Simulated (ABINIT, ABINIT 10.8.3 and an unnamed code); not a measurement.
**ZnCl2 (P4_2/nmc): one GW calculation in two programs**

Wanted: a cross-check of GW on ZnCl2 (P4_2/nmc) between programs and kinds of potentials.

Method: LDA and many-body steps on it, plane waves, in ABINIT 10.8.3 and the unnamed code.

The database entry behind the starting cell has ideal inner coordinates that were not refined, so it need not match the best structure at ambient conditions.

## (1) Set-up

The structure is tetragonal, space group P4_2/nmc (No. 137). The conventional cell has a = 3.700 Å, b = 3.700 Å, c = 10.670 Å, α = 90.00°, β = 90.00°, γ = 90.00°. Nearest to Zn lie 4 Cl at 2.28 Å. Cl has 2 Zn at 2.28 Å nearest. Farther neighbours and most contacts between anions are not listed.

The cell and positions come from the Crystallography Open Database and are kept as given unless a step says otherwise.

## (2) Empty states on the mesh, 4×4×1 mesh, 516 bands

This step: ABINIT 10.8.3; DFT, LDA, plane waves, norm-conserving pseudopotentials.

The sums over transitions need many empty states on a uniform mesh; this step solves for them.

run.abi reads:

```
acell 3*1.0 Angstrom
rprim 
  3.700000000000 0.000000000000 0.000000000000
  0.000000000000 3.700000000000 0.000000000000
  0.000000000000 0.000000000000 10.670000000000
ntypat 2
znucl 30 17
natom 6
typat 1 1 2 2 2 2
xred 
  0.000000000000 0.000000000000 0.000000000000
  0.500000000000 0.500000000000 0.500000000000
  0.000000000000 0.500000000000 0.125000000000
  0.000000000000 0.500000000000 0.625000000000
  0.500000000000 0.000000000000 0.375000000000
  0.500000000000 0.000000000000 0.875000000000
pp_dirpath "pseudos"
pseudos "Zn.upf, Cl.upf"
ecut 30
ngkpt 4 4 1
nshiftk 1
shiftk 0 0 0
kptopt 1
chksymbreak 0
iscf -2
irdden 1
istwfk *1
nband 516
nbdbuf 46
tolwfr 1e-09
nstep 60
prtvol 0
indata_prefix "in"
outdata_prefix "out"
tmpdata_prefix "tmp"
```

Command:

```sh
> OMP_NUM_THREADS=1 mpirun -n 4 abinit run.abi > log
```

Numbers of over 12 decimals in the logs are rounded to 6 here.

Output:

```text
.Version 10.8.3 of ABINIT. v10.8.2 released Aug 2026.

 Symmetries : space group P4_2/n m c (#137); Bravais tP (primitive tetrag.)
[... echo of the input left out ...]
== DATASET  1 ==================================================================
-   mpi_nproc: 4, omp_nthreads: 1 (-1 if OMP is not activated)

--- !DatasetInfo
iteration_state: {dtset: 1, }
dimensions: {natom: 6, nkpt: 6, mband: 516, nsppol: 1, nspinor: 1, nspden: 1, mpw: 7785, }
cutoff_energies: {ecut:  30.0, pawecutdg:  -1.0, }
[...]
4.31269    4.32118    4.32446    4.32446    4.32611    4.35697    4.37161    4.40246
   4.41108    4.41108    4.41498    4.46569    4.47196    4.47913    4.48273    4.48549
   4.48789    4.50314    4.51827    4.52059
 prteigrs : prtvol=0 or 1, do not print more k-points.

== END DATASET(S) ==============================================================
================================================================================

 -outvars: echo values of variables after computation  --------
            nband         516
             nkpt           6
          spgroup         137
 [... the other variables as echoed above ...]

 Calculation completed.
```

It took 27 min on 4 MPI ranks of Intel Xeon Platinum 8259CL at 2.50GHz (Skylake/Cascade Lake), shared host; peak memory 0.75 GiB; 1.8 h of CPU time.

This step gave:

```
gap                                                           : 3.511 eV
k of the valence top                                          : 0, 0, 0
k of the conduction bottom                                    : 0, 0, 0
least direct gap                                              : 3.511 eV
k points computed                                             : 6
lowest point of the top converged band, above the valence top : 114.1518 eV
```

On this mesh the gap is 3.511 eV.

The density comes from a self-consistent run that is not shown.

## (3) Screening, 4×4×1 mesh, 211 bands, screening to 141.5 eV

The RPA dielectric matrix is built and inverted for each q.

This step: RPA screening on LDA, plane waves, norm-conserving pseudopotentials.

Edit run.abi of step 2 so:

```diff
@@ -24,10 +24,11 @@
 chksymbreak 0
-iscf -2
-irdden 1
 istwfk *1
-nband 516
-nbdbuf 46
-tolwfr 1e-09
-nstep 60
-prtvol 0
+occopt 1
+irdwfk 1
+optdriver 3
+nband 211
+ecuteps 5.2
+inclvkb 2
+awtr 1
+symchi 1
 indata_prefix "in"
```

Output:

```text
.Version 10.8.3 of ABINIT. v10.8.2 released Aug 2026.

 Symmetries : space group P4_2/n m c (#137); Bravais tP (primitive tetrag.)
[... echo of the input left out ...]
== DATASET  1 ==================================================================
-   mpi_nproc: 4, omp_nthreads: 1 (-1 if OMP is not activated)

--- !DatasetInfo
iteration_state: {dtset: 1, }
dimensions: {natom: 6, nkpt: 6, mband: 211, nsppol: 1, nspinor: 1, nspden: 1, mpw: 7785, }
cutoff_energies: {ecut:  30.0, pawecutdg:  -1.0, }
electrons: {nelect:   6.80000000E+01, charge:   0.00000000E+00, occopt:   1.00000000E+00, tsmear:   1.00000000E-02, }

 SCREENING: Calculation of the susceptibility and dielectric matrices

 Based on a program developped by R.W. Godby, V. Olevano, G. Onida, and L. Reining.
 Incorporated in ABINIT by V. Olevano, G.-M. Rignanese, and M. Torrent.
.Using double precision arithmetic ; gwpc =  8

[... cell and pseudopotentials left out ...]
--------------------------------------------------------------------------------

 ==== K-mesh for the wavefunctions ====
 Number of points in the irreducible wedge :     6
[... list of points left out ...]
 Together with 16 symmetry operations and time-reversal symmetry
 yields    16 points in the full Brillouin Zone.

 ==== Q-mesh for the screening function ====
 Number of points in the irreducible wedge :     6
[... list of points left out ...]
 Together with 16 symmetry operations and time-reversal symmetry
 yields    16 points in the full Brillouin Zone.

 setmesh: FFT mesh size selected  =    32x   32x   80
          total number of points  =        81920

 vcoul_init : cutoff-mode = AUXILIARY_FUNCTION
 q-points for optical limit:   1
     1)      0.000010    0.000020    0.000030

- screening: taking advantage of time-reversal symmetry
- Maximum band index for partially occupied states nbvw = 34
- Remaining bands to be divided among processors   nbcw = 177
- Number of bands treated by each node ~44

 Number of electrons calculated from density =   68.0000; Expected =   68.0000
 average of density, n =  0.068983
 r_s =    1.5126
 omega_plasma =   25.3354 [eV]

 calculating chi0 at frequencies [eV] :
  1    0.000000E+00    0.000000E+00
  2    0.000000E+00    2.533540E+01

--------------------------------------------------------------------------------
  q-point number  1        q = ( 0.000000, 0.000000, 0.000000) [r.l.u.]
--------------------------------------------------------------------------------
[... chi0 elements left out ...]
 For q-point:  0.000010 0.000020 0.000030
  dielectric constant =   3.2905
  dielectric constant without local fields =   3.8222

  Average fulfillment of the sum rule on Im[epsilon] for q-point    1 :     48.13  [%]
[... wings left out ...]
  q-point number  2        q = ( 0.250000, 0.000000, 0.000000) [r.l.u.]
--------------------------------------------------------------------------------
[... chi0 elements left out ...]
  Average fulfillment of the sum rule on Im[epsilon] for q-point    2 :     49.78  [%]

 [... 4 further q-points ...]
```

Wall time 12 min (4 MPI ranks); peak memory 3.1 GiB; 48 min of CPU time.

This step gave:

- ε∞ with local fields, on this mesh, along the program's q direction: 3.291
- the same without local fields: 3.822
- plasma frequency: 25.34 eV
- plane waves in the screening matrix: 545

Local fields lower ε∞ by 14 %. On a Γ-centred mesh this coarse the value itself is usually too large, while a short band sum pulls it down.

## (4) ABINIT, norm-conserving, Godby-Needs plasmon pole

The self-energy is evaluated for the states that the input lists, and the levels follow from it, in one-shot runs by the linearised quasiparticle equation.

This step: G0W0 on LDA, plane waves, norm-conserving pseudopotentials.

Edit run.abi of step 3 so:

```diff
@@ -27,8 +27,15 @@
 irdwfk 1
-optdriver 3
+optdriver 4
 nband 211
+gwcalctyp 0
+ecutsigx 30
+symsigma 1
+nkptgw 1
+kptgw 
+  0.0000000000 0.0000000000 0.0000000000
+bdgw 
+  33 36
 ecuteps 5.2
-inclvkb 2
-awtr 1
-symchi 1
+irdscr 1
+ppmodel 1
 indata_prefix "in"
```

Output:

```text
.Version 10.8.3 of ABINIT. v10.8.2 released Aug 2026.

 Symmetries : space group P4_2/n m c (#137); Bravais tP (primitive tetrag.)
[... echo of the input left out ...]
== DATASET  1 ==================================================================
-   mpi_nproc: 4, omp_nthreads: 1 (-1 if OMP is not activated)

--- !DatasetInfo
iteration_state: {dtset: 1, }
dimensions: {natom: 6, nkpt: 6, mband: 211, nsppol: 1, nspinor: 1, nspden: 1, mpw: 7785, }
cutoff_energies: {ecut:  30.0, pawecutdg:  -1.0, }
electrons: {nelect:   6.80000000E+01, charge:   0.00000000E+00, occopt:   1.00000000E+00, tsmear:   1.00000000E-02, }

 SIGMA: Calculation of the GW corrections

 Based on a program developped by R.W. Godby, V. Olevano, G. Onida, and L. Reining.
 Incorporated in ABINIT by V. Olevano, G.-M. Rignanese, and M. Torrent.
.Using double precision arithmetic ; gwpc =  8

[... cell and pseudopotentials left out ...]
--------------------------------------------------------------------------------

 ==== K-mesh for the wavefunctions ====
 Number of points in the irreducible wedge :     6
[... list of points left out ...]
 Together with 16 symmetry operations and time-reversal symmetry
 yields    16 points in the full Brillouin Zone.

 ==== Q-mesh for screening function ====
 Number of points in the irreducible wedge :     6
[... list of points left out ...]
 Together with 16 symmetry operations and time-reversal symmetry
 yields    16 points in the full Brillouin Zone.

 vcoul_init : cutoff-mode = AUXILIARY_FUNCTION
 q-points for optical limit:   1
     1)      0.000010    0.000020    0.000030
 setmesh: FFT mesh size selected  =    36x   36x  100
          total number of points  =       129600

 Number of electrons calculated from density =   68.0000; Expected =   68.0000
 average of density, n =  0.068983
 r_s =    1.5126
 omega_plasma =   25.3354 [eV]

 === KS Band Gaps ===
  >>>> For spin  1
   Minimum direct gap =   3.5111 [eV], located at k-point      :   0.0000  0.0000  0.0000
   Fundamental gap    =   3.5111 [eV], Top of valence bands at :   0.0000  0.0000  0.0000
                                       Bottom of conduction at :   0.0000  0.0000  0.0000
 SIGMA fundamental parameters:
 PLASMON POLE MODEL  1
 number of plane-waves for SigmaX                 7785
 number of plane-waves for SigmaC and W            545
 number of plane-waves for wavefunctions          7785
 number of bands                                   211
 number of independent spin polarizations            1
 number of spinorial components                      1
 number of k-points in IBZ                           6
 number of q-points in IBZ                           6
 number of symmetry operations                      16
 number of k-points in BZ                           16
 number of q-points in BZ                           16
 number of frequencies for dSigma/dE                 9
 frequency step for dSigma/dE [eV]                0.25
 number of omega for Sigma on real axis              0
 max omega for Sigma on real axis  [eV]           0.00
 zcut for avoiding poles [eV]                     0.10

 EPSILON^-1 parameters (SCR file):
 dimension of the eps^-1 matrix on file            545
 dimension of the eps^-1 matrix used               545
 number of plane-waves for wavefunctions          7785
 number of bands                                   211
 number of q-points in IBZ                           6
 number of frequencies                               2
 number of real frequencies                          1
 number of imag frequencies                          1

 matrix elements of self-energy operator (all in [eV])

 Perturbative Calculation

--- !SelfEnergy_ee
iteration_state: {dtset: 1, }
kpoint     : [   0.000,    0.000,    0.000, ]
spin       : 1
KS_gap     :    3.511
QP_gap     :    6.204
Delta_QP_KS:    2.693
data: !SigmaeeData |
     Band     E0 <VxcDFT>   SigX SigC(E0)      Z dSigC/dE  Sig(E)    E-E0       E
       33  -0.041 -16.194 -20.787   2.777   0.795  -0.258 -17.638  -1.444  -1.484
       34  -0.041 -16.194 -20.787   2.777   0.795  -0.258 -17.638  -1.444  -1.484
       35   3.471 -11.669  -6.931  -3.241   0.835  -0.198 -10.419   1.250   4.720
       36   4.779 -13.616  -8.602  -3.304   0.823  -0.215 -12.209   1.407   6.186

== END DATASET(S) ==============================================================
================================================================================

 -outvars: echo values of variables after computation  --------
           etotal      0.0000000000E+00
            nband         211
             nkpt           6
          spgroup         137
 [... the other variables as echoed above ...]

 Calculation completed.
```

The job ended after 52 s (4 MPI ranks; peak memory 2.6 GiB).

Numbers from this step:

| Quantity | Value |
| --- | --- |
| G0W0 gap on the points computed | 6.204 eV |
| starting gap on the mesh | 3.511 eV |
| k of the valence top | 0, 0, 0 |
| k of the conduction bottom | 0, 0, 0 |
| Z at the valence top | 0.795 |
| Z at the conduction bottom | 0.835 |
| least direct G0W0 gap on the computed points | 6.204 eV |

The gap on the mesh goes from 3.51 eV to 6.20 eV, a correction of +2.69 eV.

[end of part 1 of 2]

[Paths, hosts, dates, memory and timing lines, banners, echoed tables and standing remarks are left out of the program output.]

[Logs are printed without paths, hosts, clocks, repeated set-up lines and the standing remarks that a program may print on its own settings, such as how far it seeks lower states.]

[Runs of the session that timed out or met a known fault of the program may be left out.]

[Hosts, paths, dates, database ids (printed as entryN), source tags and the programs' standing remarks are cut or masked in the printed files.]

[G0W0 gaps are taken among the corrected bands and points alone; a level outside them can change the order at an edge.]

[Where the unnamed code stands beside ABINIT at settings called matched, ABINIT's density can come from a denser mesh and the files from another edition; pairs whose starting gaps differed by over 0.03 eV were left out, so agreement reads better than it is.]
